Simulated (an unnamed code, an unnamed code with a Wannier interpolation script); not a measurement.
# G0W0 band structure of GaBO3 (R-3c)

G0W0 gives levels on a mesh alone; what do the bands of GaBO3 (R-3c) look like between the points?

Main program and level: unnamed code; LDA, Wannier functions and G0W0, plane waves, PAW.

### 1. The structure

Symmetry: R-3c, No. 167, trigonal system. Conventional cell: a = 4.566 Å, b = 4.566 Å, c = 14.176 Å, α = 90.00°, β = 90.00°, γ = 120.00°. Ga has 6 O at 1.99 Å nearest. Nearest to B lie 3 O at 1.38 Å. O has 1 B at 1.38 Å and 2 Ga at 1.99 Å nearest. Farther neighbours and most contacts between anions are not listed.

The cell and positions come from the Crystallography Open Database and are kept as given unless a step says otherwise. The default PAW set here is soft_2. Its files were made with PBE.

### 2. LDA bands

Levels along a band path, at the cheap level, show where the edges lie and whether the meshes to come will hold them.

This step: DFT, LDA, plane waves, PAW.

The input, input.yaml:

```yaml
crystal:
  lattice:
    - [2.28295, 1.318061797, 4.7254666667]
    - [-2.28295, 1.318061797, 4.7254666667]
    - [0.0, -2.6361235941, 4.7254666667]
  atoms:
    - { symbol: Ga, position: [0.0, 0.0, 0.0] }
    - { symbol: Ga, position: [0.5, 0.5, 0.5] }
    - { symbol: B, position: [0.25, 0.25, 0.25] }
    - { symbol: B, position: [0.75, 0.75, 0.75] }
    - { symbol: O, position: [0.55201, 0.25, 0.94799] }
    - { symbol: O, position: [0.94799, 0.55201, 0.25] }
    - { symbol: O, position: [0.25, 0.94799, 0.55201] }
    - { symbol: O, position: [0.44799, 0.75, 0.05201] }
    - { symbol: O, position: [0.05201, 0.44799, 0.75] }
    - { symbol: O, position: [0.75, 0.05201, 0.44799] }
kpoints:
  mp_grid: { grid: [4, 4, 4] }
  band_path:
    path:
      - [[0.0, 0.0, 0.0], [0.5, 0.5, 0.5], [0.78146636, 0.21853364, 0.5]]
      - [[0.5, -0.21853364, 0.21853364], [0.5, 0.0, 0.0], [0.0, 0.0, 0.0], [0.35926682, -0.35926682, 0.0]]
      - [[0.64073318, 0.0, 0.35926682], [0.5, 0.0, 0.5], [0.0, 0.0, 0.0]]
    npoints: 10
hamiltonian:
  xc: lda
scf:
  occupations: { method: fermi_dirac, width: 0.02 }
  n_extra_bands: 45
output:
  eigenvalues: true
  fatbands: true
  write_density: true
  write_potential: true
  elf: true
  volumetric_format: npy
```

Launch:

```sh
dft run input.yaml --threads 4 --pin off --max-ram 18432MiB --backend cpu --events-out ev --progress --plain --runs-dir out
```

Numbers of over 12 decimals in the logs are rounded to 6 here.

Log:

```text
scf.n_extra_bands = 45 over 34 filled bands (N_el = 68.0): the run solves 79 bands
Engine: dft, aarch64-unknown-linux-gnu
Pseudopotentials: kind: paw
Pseudopotential: Ga, paw, valence charge 13, recommended cutoff 420 eV (normal), Ga.paw
Pseudopotential: B, paw, valence charge 3, recommended cutoff 420 eV (normal), B.paw
Pseudopotential: O, paw, valence charge 6, recommended cutoff 420 eV (normal), O.paw
Functional definition: SPW92
  exchange = slater_x
  correlation = pw_c
Crystal: 10 atoms, lattice volume = 85.316 Å³
Basis set: ecut = 420 eV, 1659 PW (Γ)
Bands: 79, of which v1, the nominal top of the filled ones, is band 34 counted from 1 (33 counted from 0)
Symmetry: 12 space group operations
Space group: R-3c (ITA 167), of the structure as read, at distance tolerance 4.4e-5 Å
k-points: 13 of 64
Non-local potential: Ga, projectors of the file, l = 0: 2, l = 1: 2, l = 2: 3, l = 3: 1
Non-local potential: B, projectors of the file, l = 0: 2, l = 1: 2, l = 2: 1
Non-local potential: O, projectors of the file, l = 0: 2, l = 1: 2, l = 2: 1
PAW form: soft (Blöchl's): semilocal exchange-correlation on the pseudo side does not see the compensation charge
PAW frozen core: Ga, regenerated for the run's functional, and the local potential with it (the file was generated under x = pbe(κ = 0.804, μ = 0.219515), c = pbe(β = 0.066725))
PAW frozen core: B, regenerated for the run's functional, and the local potential with it (the file was generated under x = pbe(κ = 0.804, μ = 0.219515), c = pbe(β = 0.066725))
PAW frozen core: O, regenerated for the run's functional, and the local potential with it (the file was generated under x = pbe(κ = 0.804, μ = 0.219515), c = pbe(β = 0.066725))
PAW one-centre angular grid: Ga, 590 points (default); XC on 64 Gauss nodes
PAW one-centre angular grid: B, 110 points (default); XC on 64 Gauss nodes
PAW one-centre angular grid: O, 110 points (default); XC on 64 Gauss nodes
Initial density: superposition of atomic densities (neutral atoms: chi_scale 0, normalization atom), corrected by the library's trained network
Initial wavefunctions: pseudopotential atomic-orbital guess
Functional: x = slater, c = lda
SCF iter   1: F=—  HF=-11052.323861 eV  |F-HF|=—  |Δ(HF+E_count)|=         —  Δρ=1.82e-2  dr2=2.27e-1  ethr=1.77e-3  ⟨swp⟩=6.0  Hψ=4838  notcnv=0  defer=135
preconditioner: auto → Resta (q_TF=auto, 2.627 Å⁻¹)  ε∞=2.3  [insulator: Δε(μ)=4.100 eV  Ē_g=28.879 eV  σ=0.020 eV  W_gap=1.00  n_scr=20 (ndim 8)  ℏωp=33.2 eV  f_vac=0.000  D(μ)=0.00/eV (n_scr^D=0)  ε∞_Penn≈2.3]
SCF iter   2: F=—  HF=-11052.268257 eV  |F-HF|=—  |Δ(HF+E_count)|=   5.56e-2  Δρ=7.66e-3  dr2=4.67e-2  ethr=3.34e-4  ⟨swp⟩=2.0  Hψ=1249  notcnv=0  defer=512
SCF iter   3: F=—  HF=-11052.254585 eV  |F-HF|=—  |Δ(HF+E_count)|=   1.37e-2  Δρ=1.27e-3  dr2=7.04e-4  ethr=6.86e-5  ⟨swp⟩=2.0  Hψ=806  notcnv=0  defer=519
SCF iter   4: F=—  HF=-11052.254165 eV  |F-HF|=—  |Δ(HF+E_count)|=   4.20e-4  Δρ=5.09e-4  dr2=1.53e-4  ethr=1.04e-6  ⟨swp⟩=2.3  Hψ=928  notcnv=0  defer=519
SCF iter   5: F=—  HF=-11052.254094 eV  |F-HF|=—  |Δ(HF+E_count)|=   7.09e-5  Δρ=8.26e-5  dr2=3.18e-6  ethr=2.25e-7  ⟨swp⟩=2.0  Hψ=833  notcnv=0  defer=519
SCF iter   6: F=—  HF=-11052.254093 eV  |F-HF|=—  |Δ(HF+E_count)|=   7.98e-7  Δρ=1.11e-5  dr2=6.32e-8  ethr=1.47e-10  ⟨swp⟩=9.8  Hψ=5889  notcnv=0
SCF iter   7: F=-11052.254093 eV  HF=-11052.254093 eV  |F-HF|=0.00e0  |Δ(HF+E_count)|=   3.25e-9  Δρ=8.78e-7  dr2=5.29e-10  ethr=9.29e-11  ⟨swp⟩=1.0  Hψ=2026  notcnv=0
SCF 1 converged in 7 iterations: F = -11052.254093 eV  dr2 = 5.29e-10
[...]
NSCF: frozen V_eff on 73 k-points
SCF converged after 7 iterations
Free energy (F): -11052.254093 eV
Harris-Foulkes:  -11052.254093 eV  (|F-HF|=0.00e0)
Internal energy: -11052.254093 eV  (E = F + TS)
E sigma→0 (E₀):  -11052.254093 eV
Fermi energy:    9.626904 eV
--- Per-component energies (eV) ---
  E_band       = -80.495405
  E_kinetic    = 1386.597122
  E_local      = -5524.414418  (includes V_loc(G=0)·N_el)
  E_nonlocal   = 1198.803080
  E_hartree    = 2352.279849
  E_xc         = -631.349169
  E_vxc        = -746.981573  (∫ρ·V_xc dr)
  E_paw        = -4880.930516  (= ΣΔE_a)
  E_vpaw       = -1099.075524  (= ΣTr[D̂ρ^β])
  E_aug_tail   = 0.015150  (compensation charges beyond the density's cutoff)
  E_ewald      = -4957.385349
  E_core_change = 4.130157  (= ΣΔE_core)
  E_smearing   = -0.000000  (= −TS)
  E_closure    = 0.000000  (closes the sum)
  Σ components = -11052.254093   (vs F -11052.254093, Δ=0.00e0)
--- Band table (eV; the first three rows and the last of 13) ---
  k-point 0: bands = [... 30 lower, 6.7434, 6.7434, 7.4816, 7.4816, 11.7512, 13.6813, 14.6431, 17.3208, ... 41 higher]
  k-point 1: bands = [... 30 lower, 6.3749, 6.9602, 7.0526, 7.3969, 12.7588, 13.9617, 13.9910, 16.6760, ... 41 higher]
  k-point 2: bands = [... 30 lower, 6.5321, 6.5321, 7.3218, 7.3218, 13.3976, 13.3976, 15.1349, 15.1349, ... 41 higher]
  k-point 12: bands = [... 30 lower, 6.9238, 6.9238, 6.9238, 6.9238, 12.6519, 12.6519, 15.4643, 15.4643, ... 41 higher]
```

The job ended after 7.4 s (4 threads of Arm Neoverse V2, shared host; peak memory 0.45 GiB; 27 s of CPU time).

The column dr2 measures how far the density is from self-consistency, as an energy; F and HF (Harris–Foulkes) agree once it is small.

This step gave:

```
filled bands         : 34
gap                  : 4.270 eV
valence top at       : Γ
conduction bottom at : Γ
least direct gap     : 4.270 eV
```

The gap is direct, at Γ.

The electronic bands at the labelled points (eV, zero at the top of the highest nominally filled band):

| point | band 31 | band 32 | band 33 | band 34 | band 35 | band 36 | band 37 | band 38 |
| --- | --- | --- | --- | --- | --- | --- | --- | --- |
| Γ | -0.74 | -0.74 | 0.00 | 0.00 | 4.27 | 6.20 | 7.16 | 9.84 |
| halfway | -0.73 | -0.73 | -0.18 | -0.18 | 4.41 | 6.48 | 6.75 | 9.16 |
| T | -0.56 | -0.56 | -0.56 | -0.56 | 5.17 | 5.17 | 7.98 | 7.98 |
| halfway | -0.93 | -0.93 | -0.57 | -0.57 | 5.81 | 5.81 | 8.01 | 8.01 |
| H2 | -0.67 | -0.67 | -0.26 | -0.26 | 6.48 | 6.48 | 7.51 | 7.51 |
| jump to H0 | -0.67 | -0.67 | -0.26 | -0.26 | 6.48 | 6.48 | 7.51 | 7.51 |
| halfway | -0.81 | -0.81 | -0.12 | -0.12 | 6.16 | 6.16 | 7.58 | 7.58 |
| L | -0.95 | -0.95 | -0.16 | -0.16 | 5.92 | 5.92 | 7.65 | 7.65 |
| halfway | -1.11 | -0.52 | -0.43 | -0.08 | 5.28 | 6.48 | 6.51 | 9.19 |
| Γ | -0.74 | -0.74 | 0.00 | 0.00 | 4.27 | 6.20 | 7.16 | 9.84 |
| halfway | -0.92 | -0.63 | -0.31 | -0.16 | 5.56 | 6.28 | 6.82 | 8.87 |
| S0 | -0.94 | -0.64 | -0.23 | -0.08 | 6.36 | 6.64 | 7.25 | 7.69 |
| jump to S2 | -0.94 | -0.64 | -0.23 | -0.08 | 6.36 | 6.64 | 7.25 | 7.69 |
| halfway | -1.00 | -0.77 | -0.37 | -0.09 | 6.33 | 6.96 | 7.37 | 7.79 |
| F | -1.06 | -0.87 | -0.41 | -0.10 | 6.23 | 7.13 | 7.64 | 7.76 |
| halfway | -0.97 | -0.65 | -0.40 | -0.29 | 5.25 | 6.64 | 6.83 | 9.05 |
| Γ | -0.74 | -0.74 | 0.00 | 0.00 | 4.27 | 6.20 | 7.16 | 9.84 |

ELF in the ac plane of the conventional cell at fractional y = 0.000, with atoms of Ga and B and O within 0.2 Å of it. It is the smooth field of the valence electrons, not physical close to the nuclei.

Values, 24 rows by 14 columns, each cell a mean:
```
0.07 0.10 0.15 0.10 0.06 0.05 0.17 0.45 0.62 0.66 0.58 0.32 0.15 0.07
0.12 0.12 0.11 0.07 0.04 0.08 0.45 0.78 0.71 0.57 0.77 0.74 0.33 0.13
0.05 0.05 0.05 0.04 0.03 0.07 0.35 0.68 0.72 0.69 0.80 0.73 0.35 0.07
0.04 0.05 0.06 0.09 0.11 0.10 0.12 0.26 0.44 0.51 0.43 0.24 0.08 0.04
0.17 0.34 0.51 0.60 0.66 0.61 0.40 0.15 0.06 0.05 0.05 0.09 0.17 0.18
0.05 0.54 0.83 0.67 0.49 0.73 0.76 0.37 0.05 0.03 0.07 0.18 0.25 0.09
0.09 0.52 0.79 0.72 0.64 0.77 0.71 0.32 0.05 0.03 0.07 0.16 0.25 0.14
0.15 0.23 0.34 0.44 0.50 0.44 0.26 0.12 0.10 0.10 0.08 0.07 0.12 0.15
0.03 0.03 0.04 0.04 0.05 0.06 0.16 0.40 0.60 0.67 0.61 0.40 0.14 0.04
0.06 0.07 0.07 0.05 0.03 0.08 0.41 0.74 0.69 0.60 0.79 0.79 0.40 0.09
0.12 0.13 0.12 0.08 0.04 0.07 0.40 0.75 0.76 0.67 0.78 0.64 0.27 0.13
0.10 0.07 0.15 0.12 0.10 0.09 0.11 0.27 0.43 0.48 0.40 0.23 0.12 0.04
0.07 0.10 0.22 0.46 0.64 0.65 0.56 0.31 0.08 0.05 0.08 0.13 0.14 0.06
0.12 0.19 0.56 0.81 0.66 0.61 0.79 0.67 0.22 0.04 0.05 0.09 0.12 0.12
0.05 0.16 0.58 0.80 0.75 0.69 0.74 0.55 0.17 0.04 0.04 0.05 0.05 0.05
0.04 0.05 0.15 0.35 0.49 0.49 0.36 0.18 0.10 0.11 0.10 0.08 0.06 0.04
0.17 0.19 0.13 0.06 0.04 0.05 0.08 0.27 0.52 0.65 0.64 0.56 0.44 0.23
0.04 0.19 0.24 0.12 0.05 0.03 0.15 0.61 0.79 0.59 0.53 0.79 0.78 0.20
0.08 0.21 0.22 0.11 0.04 0.03 0.13 0.55 0.78 0.70 0.66 0.78 0.73 0.24
0.15 0.14 0.09 0.07 0.09 0.11 0.10 0.17 0.36 0.49 0.48 0.39 0.29 0.18
0.03 0.06 0.26 0.53 0.66 0.65 0.51 0.27 0.09 0.05 0.05 0.04 0.04 0.03
0.07 0.19 0.64 0.83 0.69 0.61 0.76 0.62 0.20 0.04 0.04 0.06 0.07 0.07
0.12 0.17 0.45 0.76 0.73 0.70 0.79 0.62 0.18 0.04 0.06 0.10 0.13 0.13
0.10 0.07 0.18 0.31 0.46 0.47 0.36 0.18 0.08 0.10 0.11 0.14 0.12 0.04
```
Columns run along a (4.6 Å), rows up along c (14.2 Å), edges of the conventional cell, whose origin can differ from the input's. Atoms in or near the plane, at fractional coordinates: Ga at (0.00, 0.00), Ga at (0.00, 0.50), B at (0.00, 0.25), B at (0.00, 0.75), O at (0.64, 0.92), O at (0.70, 0.25), O at (0.67, 0.58), O at (0.36, 0.08), O at (0.30, 0.75), O at (0.33, 0.42).

Electrostatic potential energy in the ac plane of the conventional cell at fractional y = 0.000, with atoms of Ga and B and O within 0.2 Å of it. With pseudopotentials it is smooth inside the atoms' cores, unlike the true potential.

Values in eV, 24 rows by 14 columns, each cell a mean:
```
-12 -13  -7   6  11  13  13  12   7   3   5   0 -11 -13
  0   3   8  11  12  13  12  -4 -29 -37 -25   1   5   1
 12  13  13  13  13  12  10   0 -22 -27 -15   8  13  13
 12  13  13  13  12  11  10  10   9  10  12  13  13  12
 -2   4   9   5   2   5  10  11  11  12  12  11   7   0
-41 -29 -12 -31 -38 -28  -1  12  13  13  12   7 -12 -38
-33 -19  -5 -22 -30 -20   4  11  12  12  12   8  -6 -29
  5   8  11  11   9  10  11  10  11  12  13  12  10   7
 13  13  13  13  13  12  10   9   4   3   8  13  13  13
 11  12  12  13  13  12  11  -6 -30 -37 -24   4  12  11
 -7  -3   4  10  12  13  12   2 -20 -28 -17   2   0  -6
-11 -14 -10   5  11  13  14  13  12  10   8  -2 -13 -12
-12 -13  -7   5   4   4  10  13  13  12   9   0 -12 -13
  0   3   7 -13 -33 -35 -19   8  12  13  12  10   5   1
 12  13  12  -4 -23 -27 -13   8  11  12  13  13  13  13
 12  13  13  13  11   9   9  10  11  12  13  13  13  12
 -2   4   9  12  12  12  11  11   9   3   3   8   7   0
-41 -28   1  10  12  13  12   9 -16 -36 -37 -22 -15 -38
-33 -19   3  10  12  12  12  10  -8 -27 -28 -13  -7 -29
  5   8  11  12  12  11  11  10  11   9  10  11  10   7
 13  13  13  11   5   3   7  10  11  12  13  14  13  13
 11  12  11 -11 -32 -36 -20   7  12  13  13  13  12  11
 -7  -3   4  -6 -24 -26 -10  10  13  13  11   8   0  -6
-11 -13  -9   5   9  11  13  13  13  12   9  -2 -13 -12
```
Columns run along a (4.6 Å; values clipped at the 3rd and 97th percentile), rows up along c (14.2 Å), edges of the conventional cell, whose origin can differ from the input's. Atoms in or near the plane, at fractional coordinates: Ga at (0.00, 0.00), Ga at (0.00, 0.50), B at (0.00, 0.25), B at (0.00, 0.75), O at (0.64, 0.92), O at (0.70, 0.25), O at (0.67, 0.58), O at (0.36, 0.08), O at (0.30, 0.75), O at (0.33, 0.42).

### 3. Wannier functions (B:2p Ga:4s Ga:4p O:2p) on 8×8×8

Localised functions give a small Hamiltonian that interpolates between mesh points at no cost.

This step: maximally localised Wannier functions, LDA, plane waves, PAW.

input.yaml, the sections that differ from step 2:

```yaml
kpoints:
  mp_grid: { grid: [4, 4, 4] }
scf:
  occupations: { method: fixed }
  n_extra_bands: 45
output:
  wannier:
    kmesh: [8, 8, 8]
    projections:
      - { species: B, l: p, shell: 2 }
      - { species: Ga, l: s, shell: 4 }
      - { species: Ga, l: p, shell: 4 }
      - { species: O, l: p, shell: 2 }
    minimise: true
    write_hr: true
    seedname: w
    conv_tol: 1.0e-07
    max_iter: 4000
    disentanglement:
      window: [-0.43, 26.5]
      frozen_window: [-0.43, 14.75]
      conv_tol: 1.0e-08
# crystal, hamiltonian: as in step 2
```

Log:

```text
[...]
Crystal: 10 atoms, lattice volume = 85.316 Å³
Basis set: ecut = 420 eV, 1659 PW (Γ)
Bands: 79, of which v1, the nominal top of the filled ones, is band 34 counted from 1 (33 counted from 0)
Symmetry: 12 space group operations
[...]
k-points: 13 of 64
[...]
SCF iter   1: F=—  HF=-11052.323912 eV  |F-HF|=—  |Δ(HF+E_count)|=         —  Δρ=1.82e-2  dr2=2.27e-1  ethr=1.77e-3  ⟨swp⟩=4.8  Hψ=3462  notcnv=0  defer=550
[...]
SCF iter   7: F=-11052.254093 eV  HF=-11052.254093 eV  |F-HF|=4.44e-10  |Δ(HF+E_count)|=   6.65e-8  Δρ=3.04e-6  dr2=3.70e-9  ethr=1.47e-10  ⟨swp⟩=11.7  Hψ=6219  notcnv=0
SCF 1 converged in 7 iterations: F = -11052.254093 eV  dr2 = 3.70e-9
[...]
NSCF: frozen V_eff on 68 k-points
the Wannier pass solved 68 of the 512 points of its mesh, and has the states at the others by symmetry: states obtained by the crystal's operations at points that were solved too leave a residual of 3.90e-13 eV (read by the count's bands and the next), within 8.33e-6 eV
SCF converged after 7 iterations
Free energy (F): -11052.254093 eV
[...]
Internal energy: -11052.254093 eV  (E = F + TS)
E sigma→0 (E₀):  -11052.254093 eV
Fermi energy:    7.481574 eV
[...]
--- Band table (eV; the first three rows and the last of 13) ---
  k-point 0: bands = [... 30 lower, 6.7434, 6.7434, 7.4816, 7.4816, 11.7512, 13.6813, 14.6431, 17.3208, ... 41 higher]
  k-point 1: bands = [... 30 lower, 6.3749, 6.9602, 7.0526, 7.3969, 12.7588, 13.9617, 13.9910, 16.6760, ... 41 higher]
  k-point 2: bands = [... 30 lower, 6.5321, 6.5321, 7.3218, 7.3218, 13.3976, 13.3976, 15.1349, 15.1349, ... 41 higher]
  k-point 12: bands = [... 30 lower, 6.9238, 6.9238, 6.9238, 6.9238, 12.6519, 12.6519, 15.4643, 15.4643, ... 41 higher]
Wannier search: line search 1 of at most 4000: gauge-dependent spread (as the search counts it) 9.5328732 Å², largest recent change 4.2e0 Å² and fall left 8.9e-3 Å² against conv_tol 1.0e-7 Å², 0 stops escaped
[...]
```

Run time: 42 s. Hardware: 4 threads; peak memory 1.6 GiB.

Numbers from this step:

```
gauge-invariant spread     : 37.51 Å²
diagonal spread            : 0.07119 Å²
off-diagonal spread        : 6.876 Å²
total spread               : 44.46 Å²
least projectability       : 0.1952
localisation steps         : 116
disentanglement steps      : 255
r.m.s. interpolation error : 2.01e-4 eV
r.m.s. error near the gap  : 2.51e-4 eV
```

Near the gap the model misses directly solved bands by 0.3 meV r.m.s. and by 2 meV at most in the window tested. This tests the starting bands, not the corrections carried with them.

Wannier functions, by row:

| function | x (Å) | y (Å) | z (Å) | spread (Å²) | nearest atom | distance (Å) |
| --- | --- | --- | --- | --- | --- | --- |
| 1 | 0.002 | -0.003 | 3.544 | 1.37 | B3 | 0.003 |
| 2 | 0.401 | 0.241 | 3.548 | 3.235 | B3 | 0.467 |
| 3 | -0.388 | -0.267 | 3.54 | 3.228 | B3 | 0.471 |
| 4 | -0.002 | -0.003 | 10.63 | 1.373 | B4 | 0.004 |
| 5 | -0.389 | 0.278 | 10.63 | 3.239 | B4 | 0.478 |
| 6 | 0.381 | -0.299 | 10.63 | 3.222 | B4 | 0.485 |
| 7 | 0.252 | 0.522 | 0.122 | 1.849 | Ga1 | 0.592 |
| 8 | 0.037 | 0.02 | 7.545 | 2.015 | Ga2 | 0.459 |
| 9 | 0.351 | -0.468 | 0.118 | 1.832 | Ga1 | 0.596 |
| 10 | -0.544 | -0.05 | 0.192 | 1.855 | Ga1 | 0.579 |
| 11 | -0.048 | -0.002 | -0.457 | 2.015 | Ga1 | 0.46 |
| 12 | 0.167 | -0.55 | 6.951 | 1.84 | Ga2 | 0.591 |
| 13 | -0.576 | 0.114 | 6.978 | 1.833 | Ga2 | 0.597 |
| 14 | 0.359 | 0.416 | 6.903 | 1.863 | Ga2 | 0.58 |
| 15 | 0.687 | -1.442 | 8.316 | 0.655 | O5 | 0.047 |
| 16 | 0.787 | -1.474 | 8.255 | 0.8 | O5 | 0.104 |
| 17 | 0.595 | -1.376 | 8.233 | 0.836 | O5 | 0.121 |
| 18 | 0.894 | 1.432 | 8.306 | 0.837 | O6 | 0.12 |
| 19 | 0.906 | 1.319 | 8.222 | 0.656 | O6 | 0.048 |
| 20 | 0.882 | 1.219 | 8.286 | 0.797 | O6 | 0.102 |
| 21 | -1.598 | 0.124 | 8.216 | 0.667 | O7 | 0.054 |
| 22 | -1.495 | 0.158 | 8.288 | 0.824 | O7 | 0.105 |
| 23 | -1.671 | 0.065 | 8.306 | 0.792 | O7 | 0.104 |
| 24 | -0.685 | 1.442 | 5.854 | 0.666 | O8 | 0.053 |
| 25 | -0.789 | 1.476 | 5.924 | 0.822 | O8 | 0.107 |
| 26 | -0.613 | 1.382 | 5.942 | 0.782 | O8 | 0.104 |
| 27 | -0.887 | -1.2 | 5.9 | 0.856 | O9 | 0.12 |
| 28 | -0.904 | -1.325 | 5.953 | 0.66 | O9 | 0.047 |
| 29 | -0.89 | -1.413 | 5.871 | 0.761 | O9 | 0.102 |
| 30 | 1.596 | -0.124 | 5.951 | 0.652 | O10 | 0.044 |
| 31 | 1.493 | -0.156 | 5.894 | 0.798 | O10 | 0.107 |
| 32 | 1.688 | -0.056 | 5.871 | 0.831 | O10 | 0.122 |

Frozen up to 7.27 eV; above it the model need not follow the bands. Electronic bands along the path, in eV, zero at the valence-band top:

| point | band 31 | band 32 | band 33 | band 34 | band 35 | band 36 | band 37 | band 38 |
| --- | --- | --- | --- | --- | --- | --- | --- | --- |
| Γ | -0.74 | -0.74 | 0.00 | 0.00 | 4.27 | 6.20 | 7.16 | 9.84 |
| halfway | -0.73 | -0.73 | -0.18 | -0.18 | 4.41 | 6.48 | 6.75 | 9.22 |
| T | -0.56 | -0.56 | -0.56 | -0.56 | 5.17 | 5.17 | 8.02 | 8.02 |
| halfway | -0.93 | -0.93 | -0.57 | -0.57 | 5.81 | 5.81 | 8.03 | 8.03 |
| H2 | -0.67 | -0.67 | -0.26 | -0.26 | 6.48 | 6.48 | 7.52 | 7.52 |
| jump to H0 | -0.67 | -0.67 | -0.26 | -0.26 | 6.48 | 6.48 | 7.52 | 7.52 |
| halfway | -0.81 | -0.81 | -0.12 | -0.12 | 6.16 | 6.16 | 7.60 | 7.60 |
| L | -0.95 | -0.95 | -0.16 | -0.16 | 5.92 | 5.92 | 7.67 | 7.67 |
| halfway | -1.11 | -0.52 | -0.43 | -0.08 | 5.28 | 6.48 | 6.51 | 9.81 |
| Γ | -0.74 | -0.74 | 0.00 | 0.00 | 4.27 | 6.20 | 7.16 | 9.84 |
| halfway | -0.92 | -0.63 | -0.31 | -0.16 | 5.56 | 6.28 | 6.81 | 9.48 |
| S0 | -0.94 | -0.64 | -0.23 | -0.08 | 6.36 | 6.64 | 7.25 | 7.69 |
| jump to S2 | -0.94 | -0.64 | -0.23 | -0.08 | 6.36 | 6.64 | 7.25 | 7.69 |
| halfway | -1.00 | -0.77 | -0.37 | -0.09 | 6.33 | 6.96 | 7.37 | 7.79 |
| F | -1.06 | -0.87 | -0.41 | -0.10 | 6.23 | 7.13 | 7.64 | 7.76 |
| halfway | -0.97 | -0.65 | -0.40 | -0.29 | 5.25 | 6.64 | 6.83 | 9.46 |
| Γ | -0.74 | -0.74 | 0.00 | 0.00 | 4.27 | 6.20 | 7.16 | 9.84 |

The same for Kohn-Sham, solved directly:

| point | band 31 | band 32 | band 33 | band 34 | band 35 | band 36 | band 37 | band 38 |
| --- | --- | --- | --- | --- | --- | --- | --- | --- |
| Γ | -0.74 | -0.74 | 0.00 | 0.00 | 4.27 | 6.20 | 7.16 | 9.84 |
| T | -0.56 | -0.56 | -0.56 | -0.56 | 5.17 | 5.17 | 7.98 | 7.98 |
| H2 | -0.67 | -0.67 | -0.26 | -0.26 | 6.48 | 6.48 | 7.51 | 7.51 |
| H0 | -0.67 | -0.67 | -0.26 | -0.26 | 6.48 | 6.48 | 7.51 | 7.51 |
| L | -0.95 | -0.95 | -0.16 | -0.16 | 5.92 | 5.92 | 7.65 | 7.65 |
| Γ | -0.74 | -0.74 | 0.00 | 0.00 | 4.27 | 6.20 | 7.16 | 9.84 |
| S0 | -0.94 | -0.64 | -0.23 | -0.08 | 6.36 | 6.64 | 7.25 | 7.69 |
| S2 | -0.94 | -0.64 | -0.23 | -0.08 | 6.36 | 6.64 | 7.25 | 7.69 |
| F | -1.06 | -0.87 | -0.41 | -0.10 | 6.23 | 7.13 | 7.64 | 7.76 |
| Γ | -0.74 | -0.74 | 0.00 | 0.00 | 4.27 | 6.20 | 7.16 | 9.84 |

[end of part 1 of 2]

[Paths, hosts, dates, memory and timing lines, banners, echoed tables and standing remarks are left out of the program output.]

[Logs are printed without paths, hosts, clocks, repeated set-up lines and the standing remarks that a program may print on its own settings, such as how far it seeks lower states.]

[Runs of the session that timed out or met a known fault of the program may be left out.]

[Hosts, paths, dates, database ids (printed as entryN), source tags and the programs' standing remarks are cut or masked in the printed files.]
